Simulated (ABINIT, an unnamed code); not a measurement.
Two runs on Sr2MgMoO6 (Fm-3m).

```
Sr Mg Mo O
1.0
     0.00000    4.00150    4.00150
     4.00150    0.00000    4.00150
     4.00150    4.00150    0.00000
Sr Mg Mo O
2 1 1 6
Direct
  0.25000 0.25000 0.25000
  0.75000 0.75000 0.75000
  0.50000 0.50000 0.50000
  0.00000 0.00000 0.00000
  0.75726 0.24274 0.24274
  0.24274 0.75726 0.75726
  0.24274 0.75726 0.24274
  0.75726 0.24274 0.75726
  0.24274 0.24274 0.75726
  0.75726 0.75726 0.24274
```

The cell and positions are those that the Materials Project relaxed with its own functionals (PBE, PBE+U or r2SCAN), kept fixed.

The first (ABINIT, G0W0 on LDA, norm-conserving files, 2×2×2 mesh, 124 bands, screening to 114.3 eV, Godby-Needs plasmon pole) moved the gap on the mesh from 1.89 eV to 3.67 eV.

What gap does the second give (ABINIT, G0W0 on LDA, norm-conserving files, 2×2×2 mesh, 248 bands, screening to 176.9 eV, Godby-Needs plasmon pole)?

3.44 eV, that is −0.23 eV from the first. More bands and a higher cutoff deepen the correlation part, unequally for the two edges.

In the G0W0 run levels were corrected at 2 k points alone, so a gap called «on the mesh» is the least over those, and an edge elsewhere would be missed.

The 2×2×2 mesh is coarse for this cell, which bears on the long-range parts of exchange and screening.

Measured cost of this study's runs, whether or not they are used above (ABINIT, LDA, Sr2MgMoO6, 10 atoms, cutoff 38 Ha), all on 4 MPI ranks of Arm Neoverse N1, shared host:

| run | k-mesh | bands | screening cutoff | frequencies | wall time |
| --- | --- | --- | --- | --- | --- |
| SCF | 4×4×4 | – | – | – | 2.2 min |
| states at fixed density | 2×2×2 | 272 | – | – | 4.8 min |
| screening | 2×2×2 | 124 | 4.2 Ha | plasmon pole | 77 s |
| G0W0 self-energy | 2×2×2 | 124 | 4.2 Ha | plasmon pole | 24 s |
| screening | 2×2×2 | 248 | 6.5 Ha | plasmon pole | 4.4 min |
| G0W0 self-energy | 2×2×2 | 248 | 6.5 Ha | plasmon pole | 2.1 min |

Each time is that of one step. Some steps read the files of earlier runs, which need not all be listed here.

[Paths, hosts, dates, memory and timing lines, banners, echoed tables and standing remarks are left out of the program output.]

[Logs are printed without paths, hosts, clocks, repeated set-up lines and the standing remarks that a program may print on its own settings, such as how far it seeks lower states.]

[Runs of the session that timed out or met a known fault of the program may be left out.]

[Hosts, paths, dates, database ids (printed as entryN), source tags and the programs' standing remarks are cut or masked in the printed files.]

[G0W0 gaps are taken among the corrected bands and points alone; a level outside them can change the order at an edge.]

[Where the unnamed code stands beside ABINIT at settings called matched, ABINIT's density can come from a denser mesh and the files from another edition; pairs whose starting gaps differed by over 0.03 eV were left out, so agreement reads better than it is.]
